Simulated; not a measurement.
**SiNi: does it carry moments?**

Aim: find out whether SiNi keeps magnetic moments.

Program: an electronic-structure code. Level of theory: PBE with U = 5.4 eV on Ni d, ortho-atomic projectors; plane waves, U on orthogonalised atomic orbitals unless named otherwise, collinear spin, no spin–orbit coupling. Results are calculated unless marked as measured.

## 1. Set-up

The structure is orthorhombic, space group Pnma (No. 62). Conventional cell: a = 5.173 Å, b = 3.338 Å, c = 5.605 Å, α = 90.00°, β = 90.00°, γ = 90.00°. Nearest to Si lie 6 Ni at 2.28 to 2.40 Å. Nearest to Ni lie 6 Si at 2.28 to 2.40 Å. Farther neighbours are not listed.

## 2. Which atoms carry moments

One run in the crystal's own cell, under PBE with U = 5.4 eV on Ni d, ortho-atomic projectors, shows which elements keep a moment. Transition or f elements with 0.3 μB or more enter the spin model; moments induced on other atoms do not.

File input.yaml:

```yaml
crystal:
  lattice:
    - [5.1731, 0.0, 0.0]
    - [0.0, 3.3381, 0.0]
    - [0.0, 0.0, 5.6049]
  atoms:
    - { symbol: Si, position: [0.32128, 0.75, 0.0825] }
    - { symbol: Si, position: [0.17872, 0.25, 0.5825] }
    - { symbol: Si, position: [0.82128, 0.75, 0.4175] }
    - { symbol: Si, position: [0.67872, 0.25, 0.9175] }
    - { symbol: Ni, position: [0.00779, 0.25, 0.18752], spin: 1.0 }
    - { symbol: Ni, position: [0.49221, 0.75, 0.68752], spin: 1.0 }
    - { symbol: Ni, position: [0.50779, 0.25, 0.31248], spin: 1.0 }
    - { symbol: Ni, position: [0.99221, 0.75, 0.81248], spin: 1.0 }
magnetization:
  spin_polarized: true
kpoints:
  mp_grid: { grid: [6, 9, 6] }
hamiltonian:
  xc: pbe
  hubbard:
    sites: [{ species: Ni, l: d, u_eff: 5.4 }]
    projectors: ortho-atomic
scf:
  occupations: { method: fermi_dirac, width: 0.1 }
output:
  eigenvalues: true
```

The run is started by

```bash
$ dft run input.yaml --threads 4 --pin off --max-ram 14336MiB --backend cpu --events-out ev --progress --plain --runs-dir out
```

Numbers of over 12 decimals in the logs are rounded to 6 here.

The program printed:

```text
Engine: dft, aarch64-unknown-linux-gnu
Pseudopotentials: kind: paw
Pseudopotential: Si, paw, valence charge 4, recommended cutoff 420 eV (normal), Si.paw
Pseudopotential: Ni, paw, valence charge 18, recommended cutoff 420 eV (normal), Ni.paw
Functional definition: PBE
  parameter kappa = 0.804
  parameter beta = 0.066725
  exchange = pbe_x(kappa = kappa, mu = beta*pi^2/3)
  correlation = pbe_c(beta = beta)
Crystal: 8 atoms, lattice volume = 96.787 Å³
Basis set: ecut = 420 eV, 1905 PW (Γ)
Bands: 56, of which v1, the nominal top of the filled ones, is band 44 counted from 1 (43 counted from 0)
Symmetry: 8 space group operations
Space group: Pnma (ITA 62), of the structure as read, at distance tolerance 4.6e-5 Å
Magnetic group: BNS 62.441 (UNI 539), of the structure as read, at distance tolerance 4.6e-5 Å
k-points: 80 of 324
Non-local potential: Si, projectors of the file, l = 0: 2, l = 1: 2, l = 2: 2
Non-local potential: Ni, projectors of the file, l = 0: 3, l = 1: 2, l = 2: 3, l = 3: 1
PAW form: soft (Blöchl's): semilocal exchange-correlation on the pseudo side does not see the compensation charge
PAW one-centre angular grid: Si, 110 points (default); XC on 64 Gauss nodes
PAW one-centre angular grid: Ni, 590 points (default); XC on 64 Gauss nodes
Initial density: superposition of atomic densities (chi_scale 0.1, normalization cell)
Starting moments: Σ|m| = 4 μB on 4 of 8 sites
Initial wavefunctions: pseudopotential atomic-orbital guess
Functional: x = pbe(κ = 0.804, μ = 0.219515), c = pbe(β = 0.066725)
SCF iter   1: F=—  HF=-25897.696660 eV  |F-HF|=—  |Δ(HF+E_count)|=         —  Δρ=1.45e-1 (↑2.81e-2 ↓1.45e-1)  dr2=2.23e1  dr2_m=3.93e0  M=0.570 μB ∫|m|=1.248 μB  β_m=0.30  ethr=3.10e-3  ⟨swp⟩=6.5  Hψ=33166  notcnv=0  defer=63
preconditioner: auto → Kerker (q_TF=auto, 2.685 Å⁻¹)  [metal: Δε(μ)=0.005 eV  Ē_g=9.404 eV  σ=0.100 eV  W_gap=0.01  n_scr=38 (ndim 8)  ℏωp=28.2 eV  f_vac=0.000  D(μ)=1.74/eV (n_scr^D=8)]
spin=Collinear: Kerker preconditioning applied to the charge; magnetization (m = ρ↑ − ρ↓) channel mixes plain (no charge-response kernel on spin).
SCF iter   2: F=—  HF=-25896.583171 eV  |F-HF|=—  |Δ(HF+E_count)|=    1.11e0  Δρ=4.91e-2 (↑4.82e-2 ↓4.91e-2)  dr2=2.22e0  dr2_m=1.74e0  M=0.609 μB ∫|m|=1.393 μB  β_m=0.30  ethr=3.10e-3  ⟨swp⟩=3.0  Hψ=19480  notcnv=0  defer=504
SCF iter   3: F=—  HF=-25896.650969 eV  |F-HF|=—  |Δ(HF+E_count)|=   6.78e-2  Δρ=5.00e-2 (↑2.99e-2 ↓5.00e-2)  dr2=2.15e0  dr2_m=1.21e0  M=0.471 μB ∫|m|=1.124 μB  β_m=0.30  ethr=2.52e-3  ⟨swp⟩=2.0  Hψ=11693  notcnv=0  defer=486
[...]
iter 14 did not close the SCF: its close was put off for a magnetic moment that had not settled (scf_convergence_deferred on its scf_iter line)
SCF iter  14: F=-25896.696728 eV  HF=-25896.696728 eV  |F-HF|=1.42e-9  |Δ(HF+E_count)|=   4.28e-8  Δρ=1.31e-6 (↑1.31e-6 ↓1.14e-6)  dr2=2.87e-9  dr2_m=3.67e-10  M=-0.000 μB ∫|m|=0.000 μB  β_m=0.99  ethr=6.74e-11  ⟨swp⟩=1.6  Hψ=23814  notcnv=0
SCF iter  15: F=-25896.696728 eV  HF=-25896.696728 eV  |F-HF|=1.16e-10  |Δ(HF+E_count)|=  3.93e-10  Δρ=3.47e-7 (↑1.83e-7 ↓3.47e-7)  dr2=1.56e-10  dr2_m=2.61e-11  M=-0.000 μB ∫|m|=0.000 μB  ethr=3.26e-12  ⟨swp⟩=1.6  Hψ=25135  notcnv=0
SCF 1 converged in 15 iterations: F = -25896.696728 eV  dr2 = 1.56e-10
[...]
WARN: the starting moments were not kept: the SCF closed with an absolute magnetisation of 7.5e-6 μB, where they sum to 4 μB in size (4 sites). That is at most 0.1 of that sum. Measured as dr2_m measures the in/out step, that magnetisation stands 1.3e-11 eV from none, at or under the dr2_threshold of 1.0e-7 eV: it is no larger than a step whose dr2_m would equal this threshold. The system may hold no moment; this SCF [...]
SCF converged after 15 iterations
Magnetization: -0.0000 μB (44.0000 up, 44.0000 down)
Absolute magnetization: 0.0000 μB (∫|ρ↑−ρ↓|, with the PAW one-centre terms)
Spin contamination: 0.0000 ħ² per cell (⟨S²⟩ above its minimum at these occupations)
Per-site moments (μB) at R_I (Å): [(-2.5565656274066125e-7, 0.939591), (-2.5565656270107654e-7, 0.939591), (-2.556565628196977e-7, 0.939591), (-2.556565626830873e-7, 0.939591), (-7.899882158791994e-7, 0.939591), (-7.899882157792644e-7, 0.939591), (-7.899882158093241e-7, 0.939591), (-7.89988215789817e-7, 0.939591)]
Free energy (F): -25896.696728 eV
Harris-Foulkes:  -25896.696728 eV  (|F-HF|=1.16e-10)
Internal energy: -25896.630552 eV  (E = F + TS)
E sigma→0 (E₀):  -25896.663640 eV
Entropy (-TS):   -0.066176 eV (-8.272 meV/atom)
Fermi energy:    14.358547 eV
--- Per-component energies (eV) ---
  E_band       = -1306.035920
  E_kinetic    = 1321.030363
  E_local      = -17954.627929  (includes V_loc(G=0)·N_el)
  E_nonlocal   = 2667.017153
  E_hartree    = 7765.013272
  E_xc         = -567.672631
  E_vxc        = -635.005925  (∫ρ·V_xc dr)
  E_hubbard    = 8.844649  (on-site DFT+U / exact-exchange correction)
  E_vhub       = -80.405163  (the Hubbard potential's part of the band-sum identity)
  E_paw        = -8593.122156  (= ΣΔE_a)
  E_vpaw       = -2154.075073  (= ΣTr[D̂ρ^β])
  E_aug_tail   = 0.002268  (compensation charges beyond the density's cutoff)
  E_ewald      = -10543.115540
  E_smearing   = -0.066176  (= −TS)
  E_closure    = 0.000000  (closes the sum)
  Σ components = -25896.696728   (vs F -25896.696728, Δ=0.00e0)
--- Band table (eV; the first three rows and the last of 160) ---
  k-point 0 ↑: bands = [... 40 lower, 12.2526, 12.7710, 13.1764, 13.6091, 14.9809, 15.6521, 17.9133, 18.7095, ... 8 higher]
  k-point 1 ↑: bands = [... 40 lower, 12.4361, 12.7569, 12.9574, 13.9351, 15.2454, 16.0546, 17.4633, 18.5950, ... 8 higher]
  k-point 2 ↑: bands = [... 40 lower, 12.3618, 12.6012, 13.0875, 14.6756, 15.1986, 16.5721, 16.9408, 17.9537, ... 8 higher]
  k-point 79 ↓: bands = [... 40 lower, 11.8325, 11.8325, 12.0086, 12.0086, 16.7749, 16.7749, 17.0816, 17.0816, ... 8 higher]
Occupation matrices written to <dir>
```

Elapsed: 28 s, on 4 threads of Arm Neoverse V1, shared host; peak memory 0.99 GiB; 1.7 min of CPU time.

No atom keeps a moment above 0.05 μB.

The run ends non-magnetic; no element reaches 0.3 μB.

## 3. Parallel+++ start

The parallel start is run again with a narrower occupation width, which is kinder to small moments.

Changes to input.yaml since step 2:

```diff
@@ -24,3 +24,3 @@
 scf:
-  occupations: { method: fermi_dirac, width: 0.1 }
+  occupations: { method: fermi_dirac, width: 0.08 }
 output:
```

The program printed:

```text
[...]
Crystal: 8 atoms, lattice volume = 96.787 Å³
Basis set: ecut = 420 eV, 1905 PW (Γ)
Bands: 56, of which v1, the nominal top of the filled ones, is band 44 counted from 1 (43 counted from 0)
[... 1 set-up line left out ...]
[...]
k-points: 80 of 324
[...]
Starting moments: Σ|m| = 4 μB on 4 of 8 sites
[...]
SCF iter   1: F=—  HF=-25897.686222 eV  |F-HF|=—  |Δ(HF+E_count)|=         —  Δρ=1.45e-1 (↑2.81e-2 ↓1.45e-1)  dr2=2.23e1  dr2_m=3.93e0  M=0.572 μB ∫|m|=1.247 μB  β_m=0.30  ethr=3.10e-3  ⟨swp⟩=6.6  Hψ=33264  notcnv=0  defer=62
[...]
SCF iter  15: F=-25896.684793 eV  HF=-25896.684793 eV  |F-HF|=1.06e-10  |Δ(HF+E_count)|=  4.33e-10  Δρ=3.62e-7 (↑1.91e-7 ↓3.62e-7)  dr2=1.70e-10  dr2_m=2.92e-11  M=-0.000 μB ∫|m|=0.000 μB  ethr=3.20e-12  ⟨swp⟩=1.8  Hψ=24786  notcnv=0
SCF 1 converged in 15 iterations: F = -25896.684793 eV  dr2 = 1.70e-10
[...]
SCF converged after 15 iterations
Magnetization: -0.0000 μB (44.0000 up, 44.0000 down)
Absolute magnetization: 0.0000 μB (∫|ρ↑−ρ↓|, with the PAW one-centre terms)
[...]
Per-site moments (μB) at R_I (Å): [(-2.788998478831442e-7, 0.939591), (-2.788998478532744e-7, 0.939591), (-2.78899847760233e-7, 0.939591), (-2.788998479050882e-7, 0.939591), (-8.355124287034801e-7, 0.939591), (-8.355124288178345e-7, 0.939591), (-8.355124287627852e-7, 0.939591), (-8.355124287232795e-7, 0.939591)]
Free energy (F): -25896.684793 eV
[...]
Internal energy: -25896.642254 eV  (E = F + TS)
E sigma→0 (E₀):  -25896.663523 eV
Entropy (-TS):   -0.042540 eV (-5.317 meV/atom)
Fermi energy:    14.357794 eV
[...]
--- Band table (eV; the first three rows and the last of 160) ---
  k-point 0 ↑: bands = [... 40 lower, 12.2523, 12.7708, 13.1762, 13.6090, 14.9806, 15.6519, 17.9128, 18.7096, ... 8 higher]
  k-point 1 ↑: bands = [... 40 lower, 12.4359, 12.7568, 12.9571, 13.9350, 15.2450, 16.0544, 17.4630, 18.5949, ... 8 higher]
  k-point 2 ↑: bands = [... 40 lower, 12.3614, 12.6010, 13.0873, 14.6755, 15.1983, 16.5720, 16.9406, 17.9535, ... 8 higher]
  k-point 79 ↓: bands = [... 40 lower, 11.8322, 11.8322, 12.0085, 12.0085, 16.7748, 16.7748, 17.0814, 17.0814, ... 8 higher]
Occupation matrices written to <dir>
```

Elapsed: 27 s, on 4 threads; peak memory 0.98 GiB.

No atom keeps a moment above 0.05 μB.

The run ends non-magnetic.

## 4. Compensated +−+− start

Some crystals lose a parallel moment but keep an opposed one, so this pattern is tried.

input.yaml, the sections that differ from step 3:

```yaml
crystal:
  lattice:
    - [5.1731, 0.0, 0.0]
    - [0.0, 3.3381, 0.0]
    - [0.0, 0.0, 5.6049]
  atoms:
    - { symbol: Si, position: [0.32128, 0.75, 0.0825] }
    - { symbol: Si, position: [0.17872, 0.25, 0.5825] }
    - { symbol: Si, position: [0.82128, 0.75, 0.4175] }
    - { symbol: Si, position: [0.67872, 0.25, 0.9175] }
    - { symbol: Ni, position: [0.00779, 0.25, 0.18752], spin: 1.0 }
    - { symbol: Ni, position: [0.49221, 0.75, 0.68752], spin: -1.0 }
    - { symbol: Ni, position: [0.50779, 0.25, 0.31248], spin: 1.0 }
    - { symbol: Ni, position: [0.99221, 0.75, 0.81248], spin: -1.0 }
output:
  eigenvalues: true
  write_density: true
  write_potential: true
  elf: true
  volumetric_format: npy
# magnetization, kpoints, hamiltonian, scf: as in step 3
```

The program printed:

```text
[...]
Crystal: 8 atoms, lattice volume = 96.787 Å³
Basis set: ecut = 420 eV, 1905 PW (Γ)
Bands: 56, of which v1, the nominal top of the filled ones, is band 44 counted from 1 (43 counted from 0)
Symmetry: 4 space group operations
[...]
k-points: 80 of 324 (time reversal used)
[...]
Starting moments: Σ|m| = 4 μB on 4 of 8 sites
[...]
k-point 1 ↑: bands = [... 40 lower, 12.4359, 12.7568, 12.9571, 13.9350, 15.2450, 16.0544, 17.4630, 18.5949, ... 8 higher]
  k-point 2 ↑: bands = [... 40 lower, 12.3614, 12.6010, 13.0873, 14.6755, 15.1983, 16.5720, 16.9406, 17.9535, ... 8 higher]
  k-point 79 ↓: bands = [... 40 lower, 11.8322, 11.8322, 12.0085, 12.0085, 16.7748, 16.7748, 17.0814, 17.0814, ... 8 higher]
Occupation matrices written to <dir>
[key lines of the parts left out:]
SCF converged after 18 iterations
Magnetization: 0.0000 μB (44.0000 up, 44.0000 down)
Free energy (F): -25896.684793 eV
Fermi energy:    14.357791 eV
```

The job ended after 2.6 min (4 threads; peak memory 1.2 GiB).

No atom keeps a moment above 0.05 μB.

The run ends non-magnetic.

## 5. Compensated ++−− start

Some crystals lose a parallel moment but keep an opposed one, so this pattern is tried.

input.yaml, the sections that differ from step 4:

```yaml
crystal:
  lattice:
    - [5.1731, 0.0, 0.0]
    - [0.0, 3.3381, 0.0]
    - [0.0, 0.0, 5.6049]
  atoms:
    - { symbol: Si, position: [0.32128, 0.75, 0.0825] }
    - { symbol: Si, position: [0.17872, 0.25, 0.5825] }
    - { symbol: Si, position: [0.82128, 0.75, 0.4175] }
    - { symbol: Si, position: [0.67872, 0.25, 0.9175] }
    - { symbol: Ni, position: [0.00779, 0.25, 0.18752], spin: 1.0 }
    - { symbol: Ni, position: [0.49221, 0.75, 0.68752], spin: 1.0 }
    - { symbol: Ni, position: [0.50779, 0.25, 0.31248], spin: -1.0 }
    - { symbol: Ni, position: [0.99221, 0.75, 0.81248], spin: -1.0 }
output:
  eigenvalues: true
# magnetization, kpoints, hamiltonian, scf: as in step 4
```

The program printed:

```text
[...]
Crystal: 8 atoms, lattice volume = 96.787 Å³
Basis set: ecut = 420 eV, 1905 PW (Γ)
Bands: 56, of which v1, the nominal top of the filled ones, is band 44 counted from 1 (43 counted from 0)
[... 1 set-up line left out ...]
[...]
k-points: 80 of 324 (time reversal used)
[...]
Starting moments: Σ|m| = 4 μB on 4 of 8 sites
[...]
k-point 1 ↑: bands = [... 40 lower, 12.4359, 12.7568, 12.9571, 13.9350, 15.2450, 16.0544, 17.4630, 18.5949, ... 8 higher]
  k-point 2 ↑: bands = [... 40 lower, 12.3614, 12.6010, 13.0873, 14.6755, 15.1983, 16.5720, 16.9406, 17.9535, ... 8 higher]
  k-point 79 ↓: bands = [... 40 lower, 11.8322, 11.8322, 12.0085, 12.0085, 16.7748, 16.7748, 17.0814, 17.0814, ... 8 higher]
Occupation matrices written to <dir>
[key lines of the parts left out:]
SCF converged after 18 iterations
Magnetization: -0.0000 μB (44.0000 up, 44.0000 down)
Free energy (F): -25896.684793 eV
Fermi energy:    14.357793 eV
```

It took 2.3 min on 4 threads; peak memory 1.2 GiB.

No atom keeps a moment above 0.05 μB.

The run ends non-magnetic.

## 6. Outcome

| Item | Value |
| --- | --- |
| start “parallel ++++” | non-magnetic |
| start “compensated +−+−” | non-magnetic |
| start “compensated ++−−” | non-magnetic |

What this shows: SiNi keeps no moment at this level from any start that finished.

[Logs and program files are shortened in this print: banners, set-up blocks, solver, clock and traceback lines can be left out without a mark of their own.]

[Logs are printed without paths, hosts, clocks, repeated set-up lines and the standing remarks that a program may print on its own settings, such as how far it seeks lower states.]

[Hosts, paths, dates, database ids (printed as entryN), source tags and the programs' standing remarks are cut or masked in the printed files.]

[Where a cell is said to come from a database of computed structures, the database is the Materials Project.]
